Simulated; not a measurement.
# P_Si (−1) in a 126-atom cell of Si3N4 (P6_3/m), part 2 of 2

How does the lattice of Si3N4 (P6_3/m) respond to P_Si at charge −1, and which states lie at the filling edge? The model is a cell of 126 host atoms with 1 Si taken out and 1 P put in.

Plane-wave PAW DFT, PBEsol; relaxation and single points of a defect supercell at fixed charge in a uniform background.

So far. Step 2 (Geometry, PBEsol): Among the bonds that opened: N71–P44 1.74 to 2.57 Å.

**3. Single point**

Level of this step: plane-wave PAW DFT, PBEsol; single point of a charged defect supercell on the structure relaxed with PBEsol; PAW set soft_1.

The relaxed structure is kept and the sampling changed to a 2×2×2 shifted mesh. This run also reports how far each state near the gap is spread.

The sampling is now a 2×2×2 shifted mesh.

File qm1.point/input.yaml:

```yaml
crystal:
  checkpoint: "../qm1.relax.run"
  host: checkpoint
total_charge: -1
basis:
  ecutwfc: 420
  xc_grid: 2
hamiltonian:
  xc: pbesol
  pseudopotentials: { kind: paw, paw: { folder: soft_1 }, xc_functional: pbe }
kpoints:
  mp_grid: { grid: [2, 2, 2], shift: [0.5, 0.5, 0.5] }
scf:
  occupations: { method: fermi_dirac, width: 0.01 }
  max_iter: 80
output:
  forces: true
  eigenvalues: true
  charged_corrections:
    epsilon: [4.29, 4.29, 4.37]
    static_epsilon: [8.29, 8.29, 8.25]
    defect_position: [0.352834, 0.473222, 0.583333]
  eigenstates: { localisation: true }
  populations: true
  band_densities: [{ bands: [v1, v1] }, { bands: [c1, c1] }]
  write_density: true
  write_potential: true
  volumetric_format: npy
checkpoint:
  read: "../qm1.relax.run"
  write: "../qm1.point.run"
  compress: false
  write_wavefunctions: false
  write_every: 100000
```

The run is started by

```
$ dft run input.yaml --threads 8 --pin off --max-ram 22609MiB --backend cpu --events-out ev --progress --plain --runs-dir out
```

Numbers of over 12 decimals in the logs are rounded to 6 here.

The program printed:

```text
[...]
crystal.checkpoint: the structure is that of <dir>, a `relax` run, at its step 18: its result, under pbesol at a charge of -1 e; 126 atoms read, 0 with a starting moment; crystal.structure_sha256 for this input is
[...]
Crystal: 126 atoms, lattice volume = 1318.628 Å³
Basis set: ecut = 420 eV, 25805 PW (Γ), exchange–correlation on 180×180×120 points (8 copies of the dense FFT grid, shifted against one another)
Bands: 415, of which v1, the nominal top of the filled ones, is band 289 counted from 1 (288 counted from 0)
Symmetry: 1 space group operations
[...]
k-points: 4 of 8 (time reversal used)
[...]
Stability of the state it starts from, as read at its close in the unpolarized treatment: not read negative (Ritz values of 1 − χ₀K, real part plus size of imaginary part, from 1.1 to 1.6, by its mixing steps under no symmetry)
[...]
iter 1 solved again at ethr=1.44e-7 eV; its pass at ethr=3.10e-3 eV (dr2=8.33e-4 eV) is discarded
[...]
SCF iter   4: F=-61067.573398 eV  HF=-61067.573398 eV  |F-HF|=1.95e-8  |Δ(HF+E_count)|=   2.61e-8  Δρ=1.19e-6  dr2=2.79e-8  ethr=1.73e-11  ⟨swp⟩=14.2  Hψ=11761  notcnv=0
SCF 1 converged in 4 iterations: F = -61067.573398 eV  dr2 = 2.79e-8
[...]
SCF converged after 4 iterations
Free energy (F): -61067.573398 eV
[...]
Internal energy: -61067.573398 eV  (E = F + TS)
E sigma→0 (E₀):  -61067.573398 eV
Fermi energy:    10.945975 eV
[...]
--- Forces (eV/Å), atoms counted from 1 ---
  atom   1  Si     0.00106619    -0.00156737     0.00144012
  atom   2  Si    -0.00285148     0.00089310     0.00896807
  [... 41 atoms left out ...]
  atom  44  P      0.00278572     0.00587639    -0.00409874
  [... 7 atoms left out ...]
  atom  52  Si    -0.00395965    -0.00907667    -0.00275642
  [... 3 atoms left out ...]
  atom  56  Si     0.00450286     0.00365165    -0.00360089
  [... 5 atoms left out ...]
  atom  62  N     -0.00301959     0.00797140    -0.00194851
  [... 4 atoms left out ...]
  atom  67  N      0.00883140    -0.00018675    -0.01142033
  [... 3 atoms left out ...]
  atom  71  N      0.00220686    -0.00919990    -0.00046151
  [... 14 atoms left out ...]
  atom  86  Si    -0.00048952     0.00005636     0.00224920
  [... 2 atoms left out ...]
  atom  89  Si    -0.00052141     0.00015536    -0.00122226
  [... 23 atoms left out ...]
  atom 113  N     -0.00027150     0.00441887    -0.00458807
  [... 13 atoms left out ...]
  max |Σ_I F_I| component: 3.64e-5 eV/Å
[...]
F Makov-Payne    = n/a  (the rows are of the electrons' constant alone; dft place-levels tells what screens the charge)
[...]
--- Band table (eV) ---
[...]
[... further k-points left out ...]
--- Löwdin populations: 126 sites ---
  site symbol       q [e]
     0     Si      2.6507
     1     Si      2.7082
  [... 41 atoms left out ...]
    43      P      4.0203
  [... 7 atoms left out ...]
    51     Si      2.6607
  [... 3 atoms left out ...]
    55     Si      2.6607
  [... 5 atoms left out ...]
    61      N      5.8561
  [... 4 atoms left out ...]
    66      N      5.8523
  [... 3 atoms left out ...]
    70      N      5.9284
  [... 14 atoms left out ...]
    85     Si      2.6594
  [... 2 atoms left out ...]
    88     Si      2.6552
  [... 23 atoms left out ...]
   112      N      5.8379
  [... 13 atoms left out ...]
  spilling = 0.014253 (of n_electrons = 578.000000)
--- Band densities, each state counted as filled ---
  window                                       electrons  max residual (eV)  cut levels
  bands: [v1, v1]                               2.000000             2.7e-9           0
  bands: [c1, c1]                               2.000000             1.5e-4           0
```

Run time: 2 min. Hardware: 8 threads of Arm Neoverse V2, shared host; peak memory 9.1 GiB.

Reading the cycles: dr2 is the Hartree energy of the density residual (eV), the measure of convergence; HF is the Harris–Foulkes estimate of the energy, which meets the free energy F at convergence.

Under PBEsol at a 2×2×2 shifted mesh the largest force component on this structure is 0.01 eV/Å.

States next to the filling edge at the first k-point, on the run's own zero (eigenstates.tsv). The participation number counts the atoms that a state is spread over, of 126; bands count from 0.

| spin | band | energy (eV) | occupation | participation | largest share on | share |
| --- | --- | --- | --- | --- | --- | --- |
| both | 283 | 7.694 | 2.00 | 52.5 | N19 | 0.06 |
| both | 284 | 7.745 | 2.00 | 47.0 | N61 | 0.06 |
| both | 285 | 7.815 | 2.00 | 46.6 | N61 | 0.06 |
| both | 286 | 7.924 | 2.00 | 21.8 | N66 | 0.16 |
| both | 287 | 8.030 | 2.00 | 19.8 | N81 | 0.13 |
| both | 288 | 9.576 | 2.00 | 5.6 | N71 | 0.30 |
| both | 289 | 12.309 | 0.00 | 15.9 | P44 | 0.19 |
| both | 290 | 12.599 | 0.00 | 71.5 | P44 | 0.07 |
| both | 291 | 12.688 | 0.00 | 99.2 | P44 | 0.02 |
| both | 292 | 12.746 | 0.00 | 94.4 | Si100 | 0.03 |
| both | 293 | 12.839 | 0.00 | 73.5 | P44 | 0.05 |

Under PBEsol at the first k-point of a 2×2×2 shifted mesh, the highest filled state is spread over 6 of 126 atoms, and the lowest empty one, 2.73 eV above it, is spread over 16 of 126 atoms.

Valence electrons by atom (Löwdin), nearest atoms first, with the excess over far atoms of the same element, which can also hold differences between inequivalent host sites (the log counts sites from 0):

| atom | distance from the centre (Å) | electrons | excess |
| --- | --- | --- | --- |
| P44 | 0.16 | 4.020 | - |
| N113 | 1.65 | 5.838 | -0.070 |
| N62 | 1.71 | 5.856 | -0.051 |
| N67 | 1.86 | 5.852 | -0.055 |
| N71 | 2.52 | 5.928 | 0.021 |
| Si86 | 2.89 | 2.659 | 0.009 |
| Si2 | 2.89 | 2.708 | 0.057 |
| Si56 | 2.95 | 2.661 | 0.010 |

Smooth density of the highest filled band in the ab plane at fractional z = 0.583, through the centre, with atoms of Si and P and N within 0.45 Å of it.

Ten steps, logarithmic in the rise over the least value, from '0' (0.00 Å⁻³) to '9' (0.22 Å⁻³), each cell a mean:
```
0000000000000000000000000000000000000
0000000000000000000000000000000000000
0000000000000000000000000000000000000
0000000000000000000000000000000000110
0000000000000000000010000000000121100
0000000000000000000011000011100220000
0000000000000000001221000111000000000
0000000000000000111000000110000000000
0000000000000122200000000000000000000
0000000000012455310000000000000000000
0000000011036887520000000000000000000
0000000366257898520001000000000000000
0000112798344576300133110000000000000
0001346685223331000221210000000000000
0012454211136641000000000000000000000
0001221001378731000000000000000000000
0000000001345210000000000000000000000
0000000001333211000000000000000000000
0000000012211100000000000000000000000
0000000000000000000000000000000000000
0000000122000000000000000000000000000
0000000122000000000000000000000000000
0000001100000000000000000000000000000
0000001000000000000000000000000000000
```
Columns run along a (13.2 Å), rows up along b (13.2 Å). Atoms in or near the plane, at fractional coordinates: Si at (0.02, 0.81), P at (0.34, 0.47), Si at (0.68, 0.14), Si at (0.19, 0.21), Si at (0.53, 0.88), Si at (0.86, 0.55), Si at (0.12, 0.65), Si at (0.45, 0.32), Si at (0.79, 0.98), N at (0.00, 0.67), N at (0.33, 0.33), N at (0.66, 0.00), N at (0.20, 0.44), N at (0.55, 0.12) and more.

Smooth density of the lowest empty band in the ab plane at fractional z = 0.583, through the centre, with atoms of Si and P and N within 0.45 Å of it.

Ten steps, logarithmic in the rise over the least value, from '0' (0.00 Å⁻³) to '9' (0.16 Å⁻³), each cell a mean:
```
0000001110000000000000011100000000000
0000000000000110000000000000000000000
0000000000001110000001110000000000000
0000000000000000000012210000000000000
0000000000000000000012100000000000000
0000000000000000001211000000000000000
0000000000000000013310000000000000000
0000000000000000000000000000000000000
1000000000001223333221000000000000000
0000000000013566654321000000000000000
0000000000146898764310000000000000000
0000000110368999864200000000000000000
0011101222455798642000100000000000000
0112235642333665320001100000000000000
0112345412321221000000000000000100000
0012221001111111100000000000000000000
0011100001221111000000000000000011000
0111000013310000000000000000000111000
1110000123200000000000000000000000000
0000000111000000000000000000000000000
0000000011000000000000000000000001000
0000000121000000000000000000000010000
0000000100000000000000000000000000000
0000001110000000000000000000000000000
```
Columns run along a (13.2 Å), rows up along b (13.2 Å). Atoms in or near the plane, at fractional coordinates: Si at (0.02, 0.81), P at (0.34, 0.47), Si at (0.68, 0.14), Si at (0.19, 0.21), Si at (0.53, 0.88), Si at (0.86, 0.55), Si at (0.12, 0.65), Si at (0.45, 0.32), Si at (0.79, 0.98), N at (0.00, 0.67), N at (0.33, 0.33), N at (0.66, 0.00), N at (0.20, 0.44), N at (0.55, 0.12) and more.

Electrostatic potential energy in the ab plane at fractional z = 0.583, through the centre, with atoms of Si and P and N within 0.45 Å of it. With pseudopotentials it is smooth inside the atoms' cores, unlike the true potential.

Ten even steps from '0' (-40 eV) to '9' (13 eV), each cell a mean:
```
9999999999999999999888621363463589999
9999999999999999987433677863346899999
8767899999998999853542789987889999999
3324799997678999732436899999999974577
5625899720179999865545899999998500252
3468998401699999986102799999998424752
4578766668999999984127999999999999876
0154332689999999998789999999999999962
2543634799999999999999999999999887741
8742358999999999999999999999997433577
9877899999998778999999999999863552689
9999999888862115899997678999842336899
9999986214500016999840159999876544699
9999861026401368998511599999997200599
9999986688765578765668999999996226899
9999999999720155332589999999999888999
9999999877512552543799999999999999999
9999985334778853357999999999999999999
9999843634899888889999999877889999999
9998623347999999999876785322689998668
9998755545899999987300543633799951038
9999984003899999985115632347999721379
9999983247999999998789875468865667999
9999998889999999999999851036333379999
```
Columns run along a (13.2 Å; values clipped at the 3rd and 97th percentile), rows up along b (13.2 Å). Atoms in or near the plane, at fractional coordinates: Si at (0.02, 0.81), P at (0.34, 0.47), Si at (0.68, 0.14), Si at (0.19, 0.21), Si at (0.53, 0.88), Si at (0.86, 0.55), Si at (0.12, 0.65), Si at (0.45, 0.32), Si at (0.79, 0.98), N at (0.00, 0.67), N at (0.33, 0.33), N at (0.66, 0.00), N at (0.20, 0.44), N at (0.55, 0.12) and more.

From the caveats of place-levels on the PBEsol run of this state at a 2×2×2 shifted mesh, each cut to its opening words:

- charge −1: the far atoms show a dipole or second moment of the defect's charge, for which the correction takes or leaves out 0.114 eV: further moments aren't read, and [...]

**4. Summary of results**

| Property | Result |
| --- | --- |
| charge | −1 |
| total moment | none, the run has no spin polarisation |
| energy gained in the first finished relaxation of this state as set up | 6.39 eV, from the randomly displaced start |
| largest displacement from the ideal sites | 0.98 Å |
| neighbours of P44 | N 1.71, N 1.74, N 1.75, N 2.57, Si 2.85, Si 2.87 Å |
| correction by place-levels, image charge and alignment (PBEsol) | 0.16 eV |
| move of P44 off its site | 0.16 Å |
| highest filled state at the first k-point | spread over 6 of 126 atoms |
| lowest empty state at the first k-point | 2.73 eV above it, spread over 16 of 126 atoms |

In words: At charge −1 the cell relaxes by 6.39 eV from its start (a figure that depends in part on that start) in its first finished relaxation; after the last one (PBEsol) atoms stand up to 0.98 Å from the ideal sites; at the first k-point the highest filled state is spread over 6 of 126 atoms and the lowest empty one lies 2.73 eV above it. place-levels (PBEsol) holds charge −1 at 0 μB, and puts (0/−1) at 2.79 eV (no change of the lowest state) above the valence top, with a gap of 4.19 eV. The energy fell by 6.388 eV from the randomly displaced start; against the sites as typed, N71 ends farthest off, by 0.98 Å, once the mean shift is taken out. Against a neutral run at the same places, place-levels reads the difference in charge as narrow (1.41 Å where it is widest against the cell, wide from 1.51 Å); the carrier so read can be that of either run. What this leaves open: the images are only 8.7 Å apart; PBEsol makes the gap too small and tends to spread out bound carriers.

[Logs are printed without paths, hosts, clocks, repeated set-up lines and the standing remarks that a program may print on its own settings, such as how far it seeks lower states.]

[Hosts, paths, dates, database ids (printed as entryN), source tags and the programs' standing remarks are cut or masked in the printed files.]

[A defect's name tells the site on which it was built; relaxed atoms can leave that site.]

[For some hosts the program warned that the k-mesh of the response run may be too coarse for force constants and the static dielectric constant; such warnings are not shown here.]
